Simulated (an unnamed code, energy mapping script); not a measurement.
# EuGe3Rh: energy mapping under PBE+U (6 eV), part 2 of 2

Wanted: the magnetic order of EuGe3Rh, its couplings and an estimate of its ordering temperature, by PBE+U (6 eV).

PBE with U = 6 eV on Eu f, ortho-atomic projectors; plane waves, U on orthogonalised atomic orbitals unless named otherwise, collinear spin, no spin–orbit coupling.

So far. Step 8 (Order 7: parallel, cell D of 15 atoms): The run ends ferromagnetic. For each magnetic atom its energy differs from the parallel run of the first cell by -1.27 meV, an error that one common reference would have brought in. Step 9 (Uncompensated ++− start in cell D (15 atoms)): The run ends ferrimagnetic, 2.01 meV a magnetic atom below the parallel order of its cell (energies taken at zero occupation width, not the printed F).

### 10. Order 9: parallel, cell E of 15 atoms

The parallel order again, as the reference for this cell.

This run holds the same structure in another cell (b 4.410 → 5.922 Å, c 15.424 → 12.319 Å, α 98.2 → 85.4°, β 98.2 → 79.7°, γ 90.0 → 68.1°).

Input file input.yaml:

```yaml
crystal:
  lattice:
    - [4.40983394, 0.0, 0.0]
    - [2.20491697, -2.20491697, -5.03500191]
    - [2.20491697, 11.02458485, -5.03500191]
  atoms:
    - { symbol: Eu, position: [0.00195683, 0.996738617, 0.999347723], spin: 7.0 }
    - { symbol: Eu, position: [0.00195683, 0.663405283, 0.332681057], spin: 7.0 }
    - { symbol: Eu, position: [0.00195683, 0.33007195, 0.66601439], spin: 7.0 }
    - { symbol: Ge, position: [0.74426867, 0.59288555, 0.91857711] }
    - { symbol: Ge, position: [0.74426867, 0.259552217, 0.251910443] }
    - { symbol: Ge, position: [0.74426867, 0.926218883, 0.585243777] }
    - { symbol: Ge, position: [0.24426867, 0.426218883, 0.085243777] }
    - { symbol: Ge, position: [0.24426867, 0.09288555, 0.41857711] }
    - { symbol: Ge, position: [0.24426867, 0.759552217, 0.751910443] }
    - { symbol: Ge, position: [0.58653914, 0.022434767, 0.804486953] }
    - { symbol: Ge, position: [0.58653914, 0.689101433, 0.137820287] }
    - { symbol: Ge, position: [0.58653914, 0.3557681, 0.47115362] }
    - { symbol: Rh, position: [0.3487667, 0.418722167, 0.883744433] }
    - { symbol: Rh, position: [0.3487667, 0.085388833, 0.217077767] }
    - { symbol: Rh, position: [0.3487667, 0.7520555, 0.5504111] }
magnetization:
  spin_polarized: true
kpoints:
  mp_grid: { grid: [11, 11, 11] }
hamiltonian:
  xc: pbe
  hubbard:
    sites:
      - { species: Eu, l: f, u_eff: 6.0 }
      - { site: 0, l: f, u_eff: 6.0, starting_ns: [{ spin: up, occupation_matrix: eu1_major }, { spin: down, occupation_matrix: eu1_minor }] }
      - { site: 1, l: f, u_eff: 6.0, starting_ns: [{ spin: up, occupation_matrix: eu1_major }, { spin: down, occupation_matrix: eu1_minor }] }
      - { site: 2, l: f, u_eff: 6.0, starting_ns: [{ spin: up, occupation_matrix: eu1_major }, { spin: down, occupation_matrix: eu1_minor }] }
    projectors: ortho-atomic
    occupation_matrices:
      eu1_major:
        matrix:
          - [0.987, 0.0, 0.0, 0.0, 0.0, 0.0, 0.0]
          - [0.0, 0.991, 0.0, 0.0, 0.0, -0.003, 0.0]
          - [0.0, 0.0, 0.991, 0.0, 0.0, 0.0, 0.003]
          - [0.0, 0.0, 0.0, 0.991, 0.0, 0.0, 0.0]
          - [0.0, 0.0, 0.0, 0.0, 0.986, 0.0, 0.0]
          - [0.0, -0.003, 0.0, 0.0, 0.0, 0.99, 0.0]
          - [0.0, 0.0, 0.003, 0.0, 0.0, 0.0, 0.99]
      eu1_minor:
        matrix:
          - [0.002, 0.0, 0.0, 0.0, 0.0, 0.0, 0.0]
          - [0.0, 0.001, 0.0, 0.0, 0.0, 0.0, 0.0]
          - [0.0, 0.0, 0.001, 0.0, 0.0, 0.0, 0.0]
          - [0.0, 0.0, 0.0, 0.002, 0.0, 0.0, 0.0]
          - [0.0, 0.0, 0.0, 0.0, 0.002, 0.0, 0.0]
          - [0.0, 0.0, 0.0, 0.0, 0.0, 0.001, 0.0]
          - [0.0, 0.0, 0.0, 0.0, 0.0, 0.0, 0.001]
scf:
  occupations: { method: fermi_dirac, width: 0.1 }
output:
  eigenvalues: true
```

Launch:

```console
$ dft run input.yaml --threads 8 --pin off --max-ram 61440MiB --backend cuda --events-out ev --progress --plain --runs-dir out --max-vram 78GiB
```

Run time: 42 s. Hardware: 1 × NVIDIA GB200 with 8 threads of Arm Neoverse V2, shared host; peak memory 7.3 GiB; 4.2 min of CPU time.

The run ends ferromagnetic. For each magnetic atom its energy differs from the parallel run of the first cell by 0.00 meV, an error that one common reference would have brought in.

### 11. Uncompensated ++− start in cell E (15 atoms)

This order reverses 1.33 of the 4 neighbours at 4.41 Å, 2.67 of the 8 neighbours at 5.92 Å and 2.67 of the 4 neighbours at 6.24 Å, counted for an average magnetic atom.

input.yaml, as its differences from that of step 10:

```diff
@@ -8,3 +8,3 @@
     - { symbol: Eu, position: [0.00195683, 0.663405283, 0.332681057], spin: 7.0 }
-    - { symbol: Eu, position: [0.00195683, 0.33007195, 0.66601439], spin: 7.0 }
+    - { symbol: Eu, position: [0.00195683, 0.33007195, 0.66601439], spin: -7.0 }
     - { symbol: Ge, position: [0.74426867, 0.59288555, 0.91857711] }
@@ -32,3 +32,3 @@
       - { site: 1, l: f, u_eff: 6.0, starting_ns: [{ spin: up, occupation_matrix: eu1_major }, { spin: down, occupation_matrix: eu1_minor }] }
-      - { site: 2, l: f, u_eff: 6.0, starting_ns: [{ spin: up, occupation_matrix: eu1_major }, { spin: down, occupation_matrix: eu1_minor }] }
+      - { site: 2, l: f, u_eff: 6.0, starting_ns: [{ spin: up, occupation_matrix: eu1_minor }, { spin: down, occupation_matrix: eu1_major }] }
     projectors: ortho-atomic
```

Wall time 37 s (1 × NVIDIA GB200 with 8 threads); peak memory 7.3 GiB; 4 min of CPU time.

The run ends ferrimagnetic, 2.33 meV a magnetic atom below the parallel order of its cell (energies taken at zero occupation width, not the printed F).

### 12. From energies to couplings

Each energy difference is a sum of couplings weighted by the pairs that the order reverses. A few near shells are fitted to the differences by least squares. Energies are those extrapolated to zero occupation width, not the free energies F.

The orders side by side; each is measured from the parallel order in the same cell and on the same mesh:

| order | atoms | energy (meV a magnetic atom) | moments (μB) | moments kept as typed | opposed neighbours at 4.41, 5.92, 6.24 Å |
| --- | --- | --- | --- | --- | --- |
| parallel in cell A | 10 | 0.00 | 6.90 | yes | 0, 0, 0 |
| compensated +− in cell A | 10 | -2.51 | 6.90 | yes | 2, 4, 4 |
| parallel in cell B | 10 | 0.00 | 6.90 | yes | 0, 0, 0 |
| compensated +− in cell B | 10 | -2.70 | 6.90 | yes | 0, 8, 0 |
| parallel in cell C | 10 | 0.00 | 6.90 | yes | 0, 0, 0 |
| compensated +− in cell C | 10 | -2.27 | 6.91 | yes | 4, 4, 0 |
| parallel in cell D | 15 | 0.00 | 6.90 | yes | 0, 0, 0 |
| uncompensated ++− in cell D | 15 | -2.01 | 6.90 | yes | 0, 5.33, 0 |
| parallel in cell E | 15 | 0.00 | 6.90 | yes | 0, 0, 0 |
| uncompensated ++− in cell E | 15 | -2.33 | 6.90 | yes | 1.33, 2.67, 2.67 |

Couplings from the energies, with E = −Σ J e·e over ordered pairs:

| pair | distance (Å) | neighbours | J (meV) |
| --- | --- | --- | --- |
| Eu–Eu | 4.41 | 4 | -0.109 |
| Eu–Eu | 5.92 | 8 | 0.0695 |
| Eu–Eu | 6.24 | 4 | -0.0844 |
| Eu–Eu | 8.60 | 16 | -0.122 |

These orders cannot tell some unfitted shells from fitted ones: the value at 5.92 Å holds J(5.92) − J(8.82) and the value at 8.60 Å holds J(8.60) + 0.5 J(8.82); other unfitted shells add to the values wholly or in part. No temperature is drawn.

The script's first fit left out a shell that the energies need; these couplings were computed anew from the same energies.

Limits of this fit: the pairs at 8.82 Å are left out of the fit, though near enough to matter; the parallel runs differ by 2.3 meV between cells, so mesh or basis is not converged.

### 13. Beside the first set of runs

The first set of orders, under PBEsol+U (6 eV), took 2.8 min of wall time summed over its finished orders (seed run apart), these 3 min.

| quantity | this set | first set |
| --- | --- | --- |
| J at 4.41 Å, meV | -0.109 | -0.0901 |
| J at 5.92 Å, meV | 0.0695 | 0.0646 |
| J at 6.24 Å, meV | -0.0844 | -0.0829 |
| J at 8.60 Å, meV | -0.122 | -0.119 |

The coupling that led in the first set goes from -0.119 to -0.122 meV.

### 14. Results

```json
{
  "lowest order tried": "compensated +− in cell B",
  "largest fitted value (a combination of shells), Eu–Eu at 8.60 Å": "-0.122 meV"
}
```

In words: Of the orders tried, EuGe3Rh prefers the order “compensated +− in cell B” under PBE+U (6 eV), with 0 of 4 neighbours at 4.41 Å, 8 of 8 neighbours at 5.92 Å and 0 of 4 neighbours at 6.24 Å opposed. The next opposed order lies only 0.19 meV higher, so the two are not resolved. The largest fitted value is -0.12 meV, at 8.60 Å. It is a combination of shells that these orders cannot split, so neither its size nor its sign can be laid on that pair alone. The orders also reverse pairs at 8.82 and 9.86 Å, which are not fitted, so the fitted values hold their part too. The 5 differences hold only 4 independent equations for a pair model, so the fit of 4 couplings has none to spare and its small miss tests the pair form alone. In the fitted orders moments change by up to 0.11 % against the parallel run of the same cell, so their size stays put. The pairs at 8.82 Å are nearer than the strongest fitted shell or at most 15 % farther, and these orders do not fix their coupling, so no ordering temperature is given. Every order is gapless on its mesh at this level. In a metal exchange reaches farther, and a short model of fixed moments is less apt. With a near shell that the orders cannot separate, no temperature is given. The fit is in doubt: the parallel runs differ by 2.3 meV between cells, so mesh or basis is not converged. The couplings are then rough, the small ones most of all.

[Logs and program files are shortened in this print: banners, set-up blocks, solver, clock and traceback lines can be left out without a mark of their own.]

[Logs are printed without paths, hosts, clocks, repeated set-up lines and the standing remarks that a program may print on its own settings, such as how far it seeks lower states.]

[Hosts, paths, dates, database ids (printed as entryN), source tags and the programs' standing remarks are cut or masked in the printed files.]

[Where a cell is said to come from a database of computed structures, the database is the Materials Project.]
